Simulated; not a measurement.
# S_Si in Si (Fd-3m), charge +1, part 2 of 2

Wanted: the geometry of S_Si at charge +1 in Si (Fd-3m), and the states that it brings. We take a cell of 216 host atoms with 1 Si taken out and 1 S put in.

Plane-wave PAW DFT, PBEsol and HSE06; relaxation and single points of a defect supercell at fixed charge in a uniform background.

So far. Step 3 (Single point): Under PBEsol at the first k-point of a 2×2×2 shifted mesh, the highest filled state is spin up, spread over 31 of 216 atoms, and the lowest empty one, 0.09 eV above it, is spin down, spread over 36 of 216 atoms. Step 5 (Levels and charges at this geometry): Under HSE06 at the zone centre alone, the highest filled state is spin up, spread over 27 of 216 atoms, and the lowest empty one, 0.32 eV above it, is spin down, spread over 40 of 216 atoms.

In doubt: a hybrid run on one k-point (steps 5, 6), which bears on gaps, levels and energies.

## 5. Levels and charges at this geometry (continued)

Isotropic hyperfine couplings from the contact spin densities (Fermi contact term with core polarisation, no dipolar part), the largest:

```
 atom  isotope  distance from the centre (Å)  contact spin density (e/Å³)  A (MHz)
 S112      33S                          0.00                         6.38    324.9
Si105     29Si                          2.44                        0.193    -25.4
Si106     29Si                          2.45                        0.190    -25.1
Si107     29Si                          2.45                        0.189    -24.9
Si108     29Si                          2.44                        0.177    -23.4
```

Spin density in the ac plane at fractional y = 0.500, through the centre, with atoms of Si and S within 0.45 Å of it.

Ten even steps from '0' (-0.10 × 1e-2 e/Å³) to '9' (1.72 × 1e-2 e/Å³), each cell a mean:
```
00000000000000000000000000000000000000000000
00000000000000000000000000000000000000000000
00000000000000000000000000000000000000000000
00000000000000000000000000000000000000000000
00000000000000000000000000000000000000000000
00000000000111000000000000000011100000000000
00000000001111100000000000000011110000000000
00000000000111000000001000000001110000000000
00000000000000000011221221100000000000000000
00000000000000001233211123320000000000000000
00000000000000012321012001321100000000000000
00000000000000112200599820121100000000000000
00000000000000112210389610122100000000000000
00000000000000012332000012321000000000000000
00000000000000000233221233210000000000000000
00000000000000000011111111000000000000000000
00000000001111000000000000000011110000000000
00000000001111100000000000000011110000000000
00000000000011000000000000000001000000000000
00000000000000000000000000000000000000000000
00000000000000000000000000000000000000000000
00000000000000000000000000000000000000000000
00000000000000000000000000000000000000000000
00000000000000000000000000000000000000000000
```
Columns run along a (16.3 Å), rows up along c (16.3 Å). Atoms in or near the plane, at fractional coordinates: Si at (0.00, 0.00), Si at (0.17, 0.17), Si at (0.00, 0.33), Si at (0.17, 0.50), Si at (0.00, 0.67), Si at (0.17, 0.83), Si at (0.33, 0.00), Si at (0.50, 0.17), Si at (0.33, 0.33), S at (0.50, 0.50), Si at (0.33, 0.67), Si at (0.50, 0.83), Si at (0.67, 0.00), Si at (0.83, 0.17) and more.

## 6. Single point

The energy is taken again at one point at (¼, ¼, ¼), on the same structure.

The sampling is now one point at (¼, ¼, ¼).

Input file qp1_M1.hybq/input.yaml:

```yaml
crystal:
  checkpoint: "../qp1_M1.hrelax.run"
  host: checkpoint
total_charge: 1
basis:
  ecutwfc: 420
  xc_grid: 2
hamiltonian:
  xc: hse06
kpoints:
  mp_grid: { grid: [1, 1, 1], shift: [0.25, 0.25, 0.25] }
magnetization:
  spin_polarized: true
  initial_magnetization: 1
  spin_locking: { lock_magnetization: hard }
scf:
  occupations: { method: fixed }
  max_iter: 60
output:
  forces: true
  charged_corrections:
    epsilon: 13.31
    static_epsilon: 13.31
    defect_position: [0.5, 0.5, 0.5]
  eigenvalues: true
checkpoint:
  read: "../qp1_M1.hrelax.run"
  write: "../qp1_M1.hybq.run"
  compress: false
  write_wavefunctions: false
  write_every: 100000
```

The run is started by

```sh
$ dft run input.yaml --threads 10 --pin off --max-ram 65945MiB --backend cuda --events-out ev --progress --plain --runs-dir out
```

Elapsed: 2.3 min, on 1 × NVIDIA H100 80GB HBM3 with 10 threads of AMD EPYC 7R13 (Zen 3), shared host; peak memory 18 GiB; 7 min of CPU time.

Under HSE06 at one point at (¼, ¼, ¼) the largest force component on this structure is 0.08 eV/Å. Filled and empty levels lie 0.36 eV apart.

The largest moments in the atoms' spheres: Si105 0.05, Si106 0.05, Si107 0.05, Si108 0.03, S112 0.03, Si90 0.00 μB.

From the caveats of place-levels on the HSE06 run of this state at one point at (¼, ¼, ¼), each cut to its opening words:

- charge +1 (1 μB): how wide its charge is, is not read beside other atoms or cores, and a band state would take no correction
- charge +1 (1 μB): flagged: stability check not made

## 7. Results

```
charge                                                                 : +1
total moment                                                           : 1.00 μB, locked in the input
energy gained in the first finished relaxation of this state as set up : 3.56 eV, from the randomly displaced start
largest displacement from the ideal sites (HSE06)                      : 0.09 Å, counted against the far atoms
neighbours of S112 (HSE06)                                             : Si 2.44, Si 2.44, Si 2.44, Si 2.45, Si 3.85, Si 3.85, Si 3.85, Si 3.85, Si 3.85, Si 3.85, Si 3.85, Si 3.85, Si 3.85, Si 3.85 Å
correction by place-levels, image charge and alignment (HSE06)         : 0.10 eV
move of S112 off its site                                              : 0.00 Å
highest filled state at the first k-point (PBEsol, 2×2×2 shifted mesh) : spin up, spread over 31 of 216 atoms
lowest empty state at the first k-point (PBEsol, 2×2×2 shifted mesh)   : 0.09 eV above it, spin down, spread over 36 of 216 atoms
largest moment in an atom's sphere (PBEsol, 2×2×2 shifted mesh)        : 0.04 μB on Si105, 2.4 Å from the centre; 3 others come within a tenth of that
largest contact hyperfine coupling (PBEsol, 2×2×2 shifted mesh)        : 268 MHz (33S, S112)
highest filled state at the first k-point (HSE06, zone centre alone)   : spin up, spread over 27 of 216 atoms
lowest empty state at the first k-point (HSE06, zone centre alone)     : 0.32 eV above it, spin down, spread over 40 of 216 atoms
largest moment in an atom's sphere (HSE06, zone centre alone)          : 0.04 μB on Si105, 2.4 Å from the centre; 3 others come within a tenth of that
largest contact hyperfine coupling (HSE06, zone centre alone)          : 325 MHz (33S, S112)
largest moment in an atom's sphere (HSE06, one point at (¼, ¼, ¼))     : 0.05 μB on Si105, 2.4 Å from the centre; 2 others come within a tenth of that
```

**Reading.** At charge +1 the cell relaxes by 3.56 eV from its start (a figure that depends in part on that start) in its first finished relaxation; after the last one (HSE06) atoms stand up to 0.09 Å from the ideal sites; at the first k-point (PBEsol, 2×2×2 shifted mesh) the highest filled state is spread over 31 of 216 atoms and the lowest empty one lies 0.09 eV above it. place-levels (HSE06) holds charge +1 at 1 μB, and puts (+2/+1) at 0.54 eV and (+1/0) at 0.90 eV above the valence top, with a gap of 1.12 eV. The energy fell by 3.563 eV from the randomly displaced start; against the sites as typed, Si105 ends farthest off, by 0.09 Å, once the mean shift is taken out. Under HSE06, first to last step the energy falls by 0.005 eV; the largest move, 0.024 Å, is that of Si108. Keep in mind (HSE06 results): no wide search over starts, one cell size, no temperature.

[Logs are printed without paths, hosts, clocks, repeated set-up lines and the standing remarks that a program may print on its own settings, such as how far it seeks lower states.]

[Hosts, paths, dates, database ids (printed as entryN), source tags and the programs' standing remarks are cut or masked in the printed files.]

[A defect's name tells the site on which it was built; relaxed atoms can leave that site.]

[For some hosts the program warned that the k-mesh of the response run may be too coarse for force constants and the static dielectric constant; such warnings are not shown here.]
